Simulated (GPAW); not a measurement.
# A GW run on BaO (Fm-3m) in GPAW, with inputs changed

A base run on BaO (Fm-3m), then changed inputs.

Calculated with GPAW 26.7.0; PBE and many-body steps on it, plane waves.

Most raw output is cut from this account.

The database entry behind the starting cell differs from later determinations by our own check (about 0.7 % short), so it need not match the best structure at ambient conditions.

## (1) Set-up

The structure is cubic, space group Fm-3m (No. 225). The conventional cell has a = 5.500 Å, b = 5.500 Å, c = 5.500 Å, α = 90.00°, β = 90.00°, γ = 90.00°. Nearest to Ba lie 6 O at 2.75 Å. Nearest to O lie 6 Ba at 2.75 Å. Farther neighbours and most contacts between anions are not listed.

Structure file:

```xyz
2
Lattice="0.0000 2.7500 2.7500 2.7500 0.0000 2.7500 2.7500 2.7500 0.0000" Properties=species:S:1:pos:R:3 pbc="T T T"
Ba    0.0000    0.0000    0.0000
O     2.7500    2.7500    2.7500
```

The cell and positions come from the Crystallography Open Database and are kept as given unless a step says otherwise. Spin-orbit coupling is left out unless a step names it.

## (2) Base

This step: GPAW 26.7.0; G0W0 on PBE, plane waves, PAW.

G0W0 replaces the xc potential by the self-energy, built once from these orbitals. Only a window of levels is corrected, while the sums run over the empty bands that the input names.

run.py reads:

```python
import json
import numpy as np
from gpaw.mpi import world
from gpaw.response.g0w0 import G0W0

gw = G0W0('full.gpw',
    filename='gw',
    kpts=[0, 5],
    bands=(6, 10),
    ecut=75,
    nbands=61,
    integrate_gamma='WS',
    ppa=True)
gw.calculate()
res = {mode: {k: v for k, v in r.items() if k != 'sigma_eskwn'}
       for mode, r in gw.all_results.items()}

if world.rank == 0:
    with open('result.json', 'w') as f:
        json.dump(res, f, default=lambda x: x.tolist())
```

Run with:

```sh
$ mpirun -n 4 gpaw python run.py
```

Wall time 12 s (4 MPI ranks of Arm Neoverse V2, shared host); peak memory 1.1 GiB; 47 s of CPU time.

Numbers from this step:

| Property | Result |
| --- | --- |
| G0W0 gap on the points computed | 2.853 eV |
| least direct G0W0 gap on the computed points | 2.853 eV |
| Z at the valence top | 0.7771 |
| Z at the conduction bottom | 0.8513 |
| starting gap on the mesh | 1.921 eV |
| k of the valence top | 0.5, 0.5, 0 |
| k of the conduction bottom | 0.5, 0.5, 0 |

The gap on the mesh goes from 1.92 eV to 2.85 eV, a correction of +0.93 eV.

## (3) Fit frequency of the plasmon pole

Changes to run.py since step 2:

```diff
@@ -9,6 +9,7 @@
     bands=(6, 10),
-    ecut=75,
-    nbands=61,
+    ecut=100,
+    nbands=94,
     integrate_gamma='WS',
-    ppa=True)
+    ppa=True,
+    E0=10.0)
 gw.calculate()
```

Run with:

```sh
$ mpirun -n 4 gpaw python run.py
```

The job ended after 17 s (4 MPI ranks; peak memory 1.2 GiB).

Numbers from this step:

| Property | Result |
| --- | --- |
| G0W0 gap on the points computed | 2.974 eV |
| least direct G0W0 gap on the computed points | 2.974 eV |
| Z at the valence top | 0.7452 |
| Z at the conduction bottom | 0.8283 |
| starting gap on the mesh | 1.921 eV |
| k of the valence top | 0.5, 0.5, 0 |
| k of the conduction bottom | 0.5, 0.5, 0 |

Against G0W0 in GPAW (4×4×4 mesh, 61 bands, screening to 75 eV, Godby-Needs plasmon pole), the gap moves by +0.121 eV.

## (4) Response cutoff of 2 eV

Changes to run.py since step 3:

```diff
@@ -9,7 +9,6 @@
     bands=(6, 10),
-    ecut=100,
-    nbands=94,
+    ecut=2,
+    nbands=28,
     integrate_gamma='WS',
-    ppa=True,
-    E0=10.0)
+    ppa=True)
 gw.calculate()
```

Run with:

```sh
$ mpirun -n 4 gpaw python run.py
```

The job ended after 14 s (4 MPI ranks; peak memory 0.94 GiB).

The run stopped with an error after 14 s.

The program's words: ValueError: zero-size array to reduction operation maximum which has no identity

The fault put into this input: response cutoff of 2 eV.

## (5) The runs together

Times are wall times on 4 MPI ranks of Arm Neoverse V2, shared host, good to a factor of about two.

```
                              run   mesh  bands  screening cutoff (eV)  DFT gap (eV)  gap on the mesh (eV)  direct (eV)  time
                             base  4×4×4     61                     75         1.921                 2.853        2.853  12 s
fit frequency of the plasmon pole  4×4×4     94                    100         1.921                 2.974        2.974  17 s
```

## (6) Outcome

```
base                              : 2.853 eV
fit frequency of the plasmon pole : 2.974 eV
known limits                      : not at the basis limit; no spin-orbit coupling; coarse k mesh
```

In words: Fit frequency of the plasmon pole: +0.121 eV against base (keys changed: ecut_chi, nbands and E0; the shift is their joint effect). Bands and cutoff are finite, so the gap is not at the basis limit. The miss can reach some tenths of an eV and take either sign; the mesh is an error of its own. These stock PAW sets were not made for GW. In the G0W0 runs levels were corrected at 2 k points alone, so a gap called «on the mesh» is the least over those, and an edge elsewhere would be missed. The 4×4×4 mesh is coarse for this cell, which bears on the long-range parts of exchange and screening. The many-body steps are scalar-relativistic: spin-orbit coupling is not in them.

[Paths, hosts, dates, memory and timing lines, banners, echoed tables and standing remarks are left out of the program output.]

[Logs are printed without paths, hosts, clocks, repeated set-up lines and the standing remarks that a program may print on its own settings, such as how far it seeks lower states.]

[Runs of the session that timed out or met a known fault of the program may be left out.]

[Hosts, paths, dates, database ids (printed as entryN), source tags and the programs' standing remarks are cut or masked in the printed files.]
